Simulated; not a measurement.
# AlPO4 (I-4): what size, symmetry and threads cost in G0W0

Aim: time one G0W0 calculation on AlPO4 (I-4) in larger cells, without symmetry and on fewer threads.

Calculated with an electronic-structure code; G0W0 on LDA, plane waves, PAW.

Report form: the programs' logs are mostly left out.

## (1) The starting structure

Symmetry: I-4, No. 82, tetragonal system. The conventional cell has a = 5.021 Å, b = 5.021 Å, c = 7.378 Å, α = 90.00°, β = 90.00°, γ = 90.00°. Nearest to Al lie 4 O at 1.73 Å. P has 4 O at 1.52 Å nearest. O has 1 P at 1.52 Å and 1 Al at 1.73 Å nearest. Farther neighbours and most contacts between anions are not listed.

The cell and positions are those that the Materials Project relaxed with its own functionals (PBE, PBE+U or r2SCAN), kept fixed. The default PAW set here is soft_2. Its files were made with PBE.

## (2) 6 atoms (1×1×1 cells), 4×4×4 mesh

G0W0 replaces the xc potential by the self-energy, built once from these orbitals. Only a window of levels is corrected, while the sums run over the empty bands that the input names.

input.yaml

```yaml
crystal:
  lattice:
    - [-2.5103561541, 2.5103561541, 3.6890807833]
    - [2.5103561541, -2.5103561541, 3.6890807833]
    - [2.5103561541, 2.5103561541, -3.6890807833]
  atoms:
    - { symbol: Al, position: [0.0, 0.0, 0.0] }
    - { symbol: P, position: [0.75, 0.25, 0.5] }
    - { symbol: O, position: [0.96197863, 0.59811174, 0.82492434] }
    - { symbol: O, position: [0.86294571, 0.03802137, 0.63613311] }
    - { symbol: O, position: [0.7731874, 0.13705429, 0.17507566] }
    - { symbol: O, position: [0.40188826, 0.2268126, 0.36386689] }
kpoints:
  mp_grid: { grid: [4, 4, 4] }
hamiltonian:
  xc: lda
scf:
  occupations: { method: fixed }
gw:
  n_empty_bands: 98
  ecut_chi: 60.0
  qp_bands: [v1, c1]
  qp_kpoints: band_edges
  screening: { model: contour_deformation }
```

Launch:

```console
> dft run input.yaml --threads 16 --pin off --max-ram 36864MiB --backend cpu --events-out ev --progress --plain --runs-dir out
```

It took 9 s on 16 threads of Arm Neoverse V2, shared host; peak memory 1.1 GiB.

This step gave:

- bands summed: 114
- RPA ε∞ on this mesh (eigenvalues): 2.103, 2.103, 2.113
- plane waves in the screening matrix: 113
- q-points in the mesh: 64
- G0W0 gap on the mesh: 8.616 eV
- k of the valence top: 0, 0, 0
- k of the conduction bottom: 0, 0, 0
- starting gap on the mesh: 5.636 eV
- Z at the valence top: 0.8148
- Z at the conduction bottom: 0.8812
- least direct G0W0 gap on the computed points: 8.616 eV

The gap on the mesh goes from 5.64 eV to 8.62 eV, a correction of +2.98 eV. Between the two edge states, bare exchange in place of the xc potential would open the gap by 10.29 eV, and correlation takes back 7.31 eV.

## (3) No symmetry, 4×4×4 mesh

Edit input.yaml of step 2 so:

```diff
@@ -12,2 +12,3 @@
     - { symbol: O, position: [0.40188826, 0.2268126, 0.36386689] }
+  symmetry: { detect: false }
 kpoints:
```

It took 30 s on 16 threads; peak memory 1.4 GiB; 5.5 min of CPU time.

Numbers from this step:

```
bands summed                                 : 114
RPA ε∞ on this mesh (eigenvalues)            : 2.103, 2.103, 2.113
plane waves in the screening matrix          : 113
G0W0 gap on the mesh                         : 8.616 eV
k of the valence top                         : 0, 0, 0
k of the conduction bottom                   : 0, 0, 0
starting gap on the mesh                     : 5.636 eV
least direct G0W0 gap on the computed points : 8.616 eV
```

Against the run with 4×4×4 mesh, 98 empty bands, screening to 60 eV, the gap moves by +0.000 eV.

## (4) 1 thread, 4×4×4 mesh

Edit input.yaml of step 3 so:

```diff
@@ -12,3 +12,2 @@
     - { symbol: O, position: [0.40188826, 0.2268126, 0.36386689] }
-  symmetry: { detect: false }
 kpoints:
```

Launch:

```console
> dft run input.yaml --threads 1 --pin off --max-ram 36864MiB --backend cpu --events-out ev --progress --plain --runs-dir out
```

The job ended after 72 s (1 thread; peak memory 0.36 GiB).

(Unchanged from step 3.)

Against the run with 4×4×4 mesh, 98 empty bands, screening to 60 eV, the gap moves by +0.000 eV.

## (5) 2 threads, 4×4×4 mesh

input.yaml is that of step 4.

Launch:

```console
> dft run input.yaml --threads 2 --pin off --max-ram 36864MiB --backend cpu --events-out ev --progress --plain --runs-dir out
```

Elapsed: 38 s, on 2 threads; peak memory 0.42 GiB.

(Unchanged from step 3.)

Against the run with 4×4×4 mesh, 98 empty bands, screening to 60 eV, the gap moves by +0.000 eV.

## (6) 4 threads, 4×4×4 mesh

input.yaml is that of step 5.

Launch:

```console
> dft run input.yaml --threads 4 --pin off --max-ram 36864MiB --backend cpu --events-out ev --progress --plain --runs-dir out
```

Wall time 22 s (4 threads); peak memory 0.55 GiB.

(Unchanged from step 3.)

Against the run with 4×4×4 mesh, 98 empty bands, screening to 60 eV, the gap moves by +0.000 eV.

## (7) 8 threads, 4×4×4 mesh

input.yaml is that of step 6.

Launch:

```console
> dft run input.yaml --threads 8 --pin off --max-ram 36864MiB --backend cpu --events-out ev --progress --plain --runs-dir out
```

It took 14 s on 8 threads; peak memory 0.79 GiB; 85 s of CPU time.

(Unchanged from step 3.)

Against the run with 4×4×4 mesh, 98 empty bands, screening to 60 eV, the gap moves by +0.000 eV.

## (8) 12 atoms (2×1×1 cells), 2×4×4 mesh

input.yaml

```yaml
crystal:
  lattice:
    - [-5.0207123082, 5.0207123082, 7.3781615666]
    - [2.5103561541, -2.5103561541, 3.6890807833]
    - [2.5103561541, 2.5103561541, -3.6890807833]
  atoms:
    - { symbol: Al, position: [0.0, 0.0, 0.0] }
    - { symbol: P, position: [0.375, 0.25, 0.5] }
    - { symbol: O, position: [0.480989315, 0.59811174, 0.82492434] }
    - { symbol: O, position: [0.431472855, 0.03802137, 0.63613311] }
    - { symbol: O, position: [0.3865937, 0.13705429, 0.17507566] }
    - { symbol: O, position: [0.20094413, 0.2268126, 0.36386689] }
    - { symbol: Al, position: [0.5, 0.0, 0.0] }
    - { symbol: P, position: [0.875, 0.25, 0.5] }
    - { symbol: O, position: [0.980989315, 0.59811174, 0.82492434] }
    - { symbol: O, position: [0.931472855, 0.03802137, 0.63613311] }
    - { symbol: O, position: [0.8865937, 0.13705429, 0.17507566] }
    - { symbol: O, position: [0.70094413, 0.2268126, 0.36386689] }
kpoints:
  mp_grid: { grid: [2, 4, 4] }
hamiltonian:
  xc: lda
scf:
  occupations: { method: fixed }
gw:
  n_empty_bands: 196
  ecut_chi: 60.0
  qp_bands: [v1, c1]
  qp_kpoints: band_edges
  screening: { model: contour_deformation }
```

Launch:

```console
> dft run input.yaml --threads 16 --pin off --max-ram 36864MiB --backend cpu --events-out ev --progress --plain --runs-dir out
```

Elapsed: 52 s, on 16 threads; peak memory 4.2 GiB.

Numbers from this step:

```
bands summed                                 : 228
RPA ε∞ on this mesh (eigenvalues)            : 2.103, 2.103, 2.113
plane waves in the screening matrix          : 209
G0W0 gap on the mesh                         : 8.616 eV
k of the valence top                         : 0, 0, 0
k of the conduction bottom                   : 0, 0, 0
starting gap on the mesh                     : 5.636 eV
least direct G0W0 gap on the computed points : 8.616 eV
```

The gap on the mesh goes from 5.64 eV to 8.62 eV, a correction of +2.98 eV. Between the two edge states, bare exchange in place of the xc potential would open the gap by 10.29 eV, and correlation takes back 7.30 eV.

## (9) 24 atoms (2×2×1 cells), 2×2×4 mesh

input.yaml

```yaml
crystal:
  lattice:
    - [-5.0207123082, 5.0207123082, 7.3781615666]
    - [5.0207123082, -5.0207123082, 7.3781615666]
    - [2.5103561541, 2.5103561541, -3.6890807833]
  atoms:
    - { symbol: Al, position: [0.0, 0.0, 0.0] }
    - { symbol: P, position: [0.375, 0.125, 0.5] }
    - { symbol: O, position: [0.480989315, 0.29905587, 0.82492434] }
    - { symbol: O, position: [0.431472855, 0.019010685, 0.63613311] }
    - { symbol: O, position: [0.3865937, 0.068527145, 0.17507566] }
    - { symbol: O, position: [0.20094413, 0.1134063, 0.36386689] }
    - { symbol: Al, position: [0.0, 0.5, 0.0] }
    - { symbol: P, position: [0.375, 0.625, 0.5] }
    - { symbol: O, position: [0.480989315, 0.79905587, 0.82492434] }
    - { symbol: O, position: [0.431472855, 0.519010685, 0.63613311] }
    - { symbol: O, position: [0.3865937, 0.568527145, 0.17507566] }
    - { symbol: O, position: [0.20094413, 0.6134063, 0.36386689] }
    - { symbol: Al, position: [0.5, 0.0, 0.0] }
    - { symbol: P, position: [0.875, 0.125, 0.5] }
    - { symbol: O, position: [0.980989315, 0.29905587, 0.82492434] }
    - { symbol: O, position: [0.931472855, 0.019010685, 0.63613311] }
    - { symbol: O, position: [0.8865937, 0.068527145, 0.17507566] }
    - { symbol: O, position: [0.70094413, 0.1134063, 0.36386689] }
    - { symbol: Al, position: [0.5, 0.5, 0.0] }
    - { symbol: P, position: [0.875, 0.625, 0.5] }
    - { symbol: O, position: [0.980989315, 0.79905587, 0.82492434] }
    - { symbol: O, position: [0.931472855, 0.519010685, 0.63613311] }
    - { symbol: O, position: [0.8865937, 0.568527145, 0.17507566] }
    - { symbol: O, position: [0.70094413, 0.6134063, 0.36386689] }
kpoints:
  mp_grid: { grid: [2, 2, 4] }
hamiltonian:
  xc: lda
scf:
  occupations: { method: fixed }
gw:
  n_empty_bands: 392
  ecut_chi: 60.0
  qp_bands: [v1, c1]
  qp_kpoints: band_edges
  screening: { model: contour_deformation }
```

It took 2.5 min on 16 threads; peak memory 11 GiB; 35 min of CPU time.

This step gave:

* bands summed: 456
* RPA ε∞ on this mesh (eigenvalues): 2.103, 2.103, 2.113
* plane waves in the screening matrix: 405
* G0W0 gap on the mesh: 8.616 eV
* k of the valence top: 0, 0, 0
* k of the conduction bottom: 0, 0, 0
* starting gap on the mesh: 5.636 eV
* least direct G0W0 gap on the computed points: 8.616 eV

The gap on the mesh goes from 5.64 eV to 8.62 eV, a correction of +2.98 eV. Between the two edge states, bare exchange in place of the xc potential would open the gap by 10.29 eV, and correlation takes back 7.30 eV.

## (10) 48 atoms (2×2×2 cells), 2×2×2 mesh

input.yaml

```yaml
crystal:
  lattice:
    - [-5.0207123082, 5.0207123082, 7.3781615666]
    - [5.0207123082, -5.0207123082, 7.3781615666]
    - [5.0207123082, 5.0207123082, -7.3781615666]
  atoms:
    - { symbol: Al, position: [0.0, 0.0, 0.0] }
    - { symbol: P, position: [0.375, 0.125, 0.25] }
    - { symbol: O, position: [0.480989315, 0.29905587, 0.41246217] }
    - { symbol: O, position: [0.431472855, 0.019010685, 0.318066555] }
    - { symbol: O, position: [0.3865937, 0.068527145, 0.08753783] }
    - { symbol: O, position: [0.20094413, 0.1134063, 0.181933445] }
    - { symbol: Al, position: [0.0, 0.0, 0.5] }
    - { symbol: P, position: [0.375, 0.125, 0.75] }
[... 36 atom lines left out ...]
    - { symbol: O, position: [0.980989315, 0.79905587, 0.91246217] }
    - { symbol: O, position: [0.931472855, 0.519010685, 0.818066555] }
    - { symbol: O, position: [0.8865937, 0.568527145, 0.58753783] }
    - { symbol: O, position: [0.70094413, 0.6134063, 0.681933445] }
kpoints:
  mp_grid: { grid: [2, 2, 2] }
hamiltonian:
  xc: lda
scf:
  occupations: { method: fixed }
gw:
  n_empty_bands: 784
  ecut_chi: 60.0
  qp_bands: [v1, c1]
  qp_kpoints: band_edges
  screening: { model: contour_deformation }
```

Wall time 2.7 min (16 threads); peak memory 12 GiB; 38 min of CPU time.

This step gave:

- bands summed: 912
- RPA ε∞ on this mesh (eigenvalues): 2.103, 2.103, 2.113
- plane waves in the screening matrix: 789
- G0W0 gap on the mesh: 8.616 eV
- k of the valence top: 0, 0, 0
- k of the conduction bottom: 0, 0, 0
- starting gap on the mesh: 5.636 eV
- least direct G0W0 gap on the computed points: 8.616 eV

The gap on the mesh goes from 5.64 eV to 8.62 eV, a correction of +2.98 eV. Between the two edge states, bare exchange in place of the xc potential would open the gap by 10.29 eV, and correlation takes back 7.30 eV.

## (11) 96 atoms (4×2×2 cells), 1×2×2 mesh

input.yaml

```yaml
crystal:
  lattice:
    - [-10.0414246164, 10.0414246164, 14.7563231332]
    - [5.0207123082, -5.0207123082, 7.3781615666]
    - [5.0207123082, 5.0207123082, -7.3781615666]
  atoms:
    - { symbol: Al, position: [0.0, 0.0, 0.0] }
    - { symbol: P, position: [0.1875, 0.125, 0.25] }
    - { symbol: O, position: [0.2404946575, 0.29905587, 0.41246217] }
    - { symbol: O, position: [0.2157364275, 0.019010685, 0.318066555] }
    - { symbol: O, position: [0.19329685, 0.068527145, 0.08753783] }
    - { symbol: O, position: [0.100472065, 0.1134063, 0.181933445] }
    - { symbol: Al, position: [0.0, 0.0, 0.5] }
    - { symbol: P, position: [0.1875, 0.125, 0.75] }
    - { symbol: O, position: [0.2404946575, 0.29905587, 0.91246217] }
    - { symbol: O, position: [0.2157364275, 0.019010685, 0.818066555] }
    - { symbol: O, position: [0.19329685, 0.068527145, 0.58753783] }
    - { symbol: O, position: [0.100472065, 0.1134063, 0.681933445] }
    - { symbol: Al, position: [0.0, 0.5, 0.0] }
    - { symbol: P, position: [0.1875, 0.625, 0.25] }
    - { symbol: O, position: [0.2404946575, 0.79905587, 0.41246217] }
    - { symbol: O, position: [0.2157364275, 0.519010685, 0.318066555] }
    - { symbol: O, position: [0.19329685, 0.568527145, 0.08753783] }
    - { symbol: O, position: [0.100472065, 0.6134063, 0.181933445] }
    - { symbol: Al, position: [0.0, 0.5, 0.5] }
    - { symbol: P, position: [0.1875, 0.625, 0.75] }
    - { symbol: O, position: [0.2404946575, 0.79905587, 0.91246217] }
    - { symbol: O, position: [0.2157364275, 0.519010685, 0.818066555] }
    - { symbol: O, position: [0.19329685, 0.568527145, 0.58753783] }
    - { symbol: O, position: [0.100472065, 0.6134063, 0.681933445] }
    - { symbol: Al, position: [0.25, 0.0, 0.0] }
    - { symbol: P, position: [0.4375, 0.125, 0.25] }
    - { symbol: O, position: [0.4904946575, 0.29905587, 0.41246217] }
    - { symbol: O, position: [0.4657364275, 0.019010685, 0.318066555] }
    - { symbol: O, position: [0.44329685, 0.068527145, 0.08753783] }
    - { symbol: O, position: [0.350472065, 0.1134063, 0.181933445] }
[... 60 atom lines left out ...]
    - { symbol: Al, position: [0.75, 0.5, 0.5] }
    - { symbol: P, position: [0.9375, 0.625, 0.75] }
    - { symbol: O, position: [0.9904946575, 0.79905587, 0.91246217] }
    - { symbol: O, position: [0.9657364275, 0.519010685, 0.818066555] }
    - { symbol: O, position: [0.94329685, 0.568527145, 0.58753783] }
    - { symbol: O, position: [0.850472065, 0.6134063, 0.681933445] }
kpoints:
  mp_grid: { grid: [1, 2, 2] }
hamiltonian:
  xc: lda
scf:
  occupations: { method: fixed }
gw:
  n_empty_bands: 1568
  ecut_chi: 60.0
  qp_bands: [v1, c1]
  qp_kpoints: band_edges
  screening: { model: contour_deformation }
```

Elapsed: 25 min, on 16 threads; peak memory 26 GiB; 5.6 h of CPU time.

This step gave:

```yaml
bands_summed: 1824
rpa_eps_infinity_on_this_mesh_eigenvalues: 2.103, 2.103, 2.113
plane_waves_in_the_screening_matrix: 1575
g0w0_gap_on_the_mesh: 8.616 eV
k_of_the_valence_top: 0, 0, 0
k_of_the_conduction_bottom: 0, 0, 0
starting_gap_on_the_mesh: 5.636 eV
least_direct_g0w0_gap_on_the_computed_points: 8.616 eV
```

The gap on the mesh goes from 5.64 eV to 8.62 eV, a correction of +2.98 eV. Between the two edge states, bare exchange in place of the xc potential would open the gap by 10.29 eV, and correlation takes back 7.30 eV.

## (12) The runs together

A supercell on the folded mesh samples the same points as the primitive cell, so the gap should stay. Times are wall times on shared hardware, named with each run.

| run | mesh | irreducible k | bands | screening plane waves | threads | gap (eV) | time | CPU time | host memory (GiB) |
| --- | --- | --- | --- | --- | --- | --- | --- | --- | --- |
| 6 atoms (1×1×1 cells) | 4×4×4 | 14 | 114 | 113 | 16 | 8.616 | 9 s | 99 s | 1.1 |
| no symmetry | 4×4×4 | 36 | 114 | 113 | 16 | 8.616 | 30 s | 5.5 min | 1.4 |
| 1 thread | 4×4×4 | 14 | 114 | 113 | 1 | 8.616 | 72 s | 72 s | 0.36 |
| 2 threads | 4×4×4 | 14 | 114 | 113 | 2 | 8.616 | 38 s | 73 s | 0.42 |
| 4 threads | 4×4×4 | 14 | 114 | 113 | 4 | 8.616 | 22 s | 77 s | 0.55 |
| 8 threads | 4×4×4 | 14 | 114 | 113 | 8 | 8.616 | 14 s | 85 s | 0.79 |
| 12 atoms (2×1×1 cells) | 2×4×4 | 20 | 228 | 209 | 16 | 8.616 | 52 s | 12 min | 4.2 |
| 24 atoms (2×2×1 cells) | 2×2×4 | 12 | 456 | 405 | 16 | 8.616 | 2.5 min | 35 min | 11 |
| 48 atoms (2×2×2 cells) | 2×2×2 | 4 | 912 | 789 | 16 | 8.616 | 2.7 min | 38 min | 12 |
| 96 atoms (4×2×2 cells) | 1×2×2 | 4 | 1824 | 1575 | 16 | 8.616 | 25 min | 5.6 h | 26 |

## (13) Summary of results

```json
{
 "6 atoms (1×1×1 cells)": "9 s, gap 8.62 eV",
 "no symmetry": "30 s, gap 8.62 eV",
 "1 thread": "72 s, gap 8.62 eV",
 "2 threads": "38 s, gap 8.62 eV",
 "4 threads": "22 s, gap 8.62 eV",
 "8 threads": "14 s, gap 8.62 eV",
 "12 atoms (2×1×1 cells)": "52 s, gap 8.62 eV",
 "24 atoms (2×2×1 cells)": "2.5 min, gap 8.62 eV",
 "48 atoms (2×2×2 cells)": "2.7 min, gap 8.62 eV",
 "96 atoms (4×2×2 cells)": "25 min, gap 8.62 eV"
}
```

What this shows: From 6 to 96 atoms the gap stays within 0.000 eV, while the time grows 166-fold. Over the last step it grows as about the power 3.2 of the size; fewer k points offset part of the fourth-power cost of the screening. Without symmetry the mesh holds 36 points in place of 14, the run takes 3.3 times as long and the gap changes by +0.000 eV. Going from 1 to 16 threads speeds the run 8.0-fold, an efficiency of about 50 %. The host was shared, so single times are good to a factor of about two.

[Paths, hosts, dates, memory and timing lines, banners, echoed tables and standing remarks are left out of the program output.]

[Logs are printed without paths, hosts, clocks, repeated set-up lines and the standing remarks that a program may print on its own settings, such as how far it seeks lower states.]

[Runs of the session that timed out or met a known fault of the program may be left out.]

[Cells called generated may have been cut or substituted from an entry of the Crystallography Open Database or the Materials Project.]

[Hosts, paths, dates, database ids (printed as entryN), source tags and the programs' standing remarks are cut or masked in the printed files.]
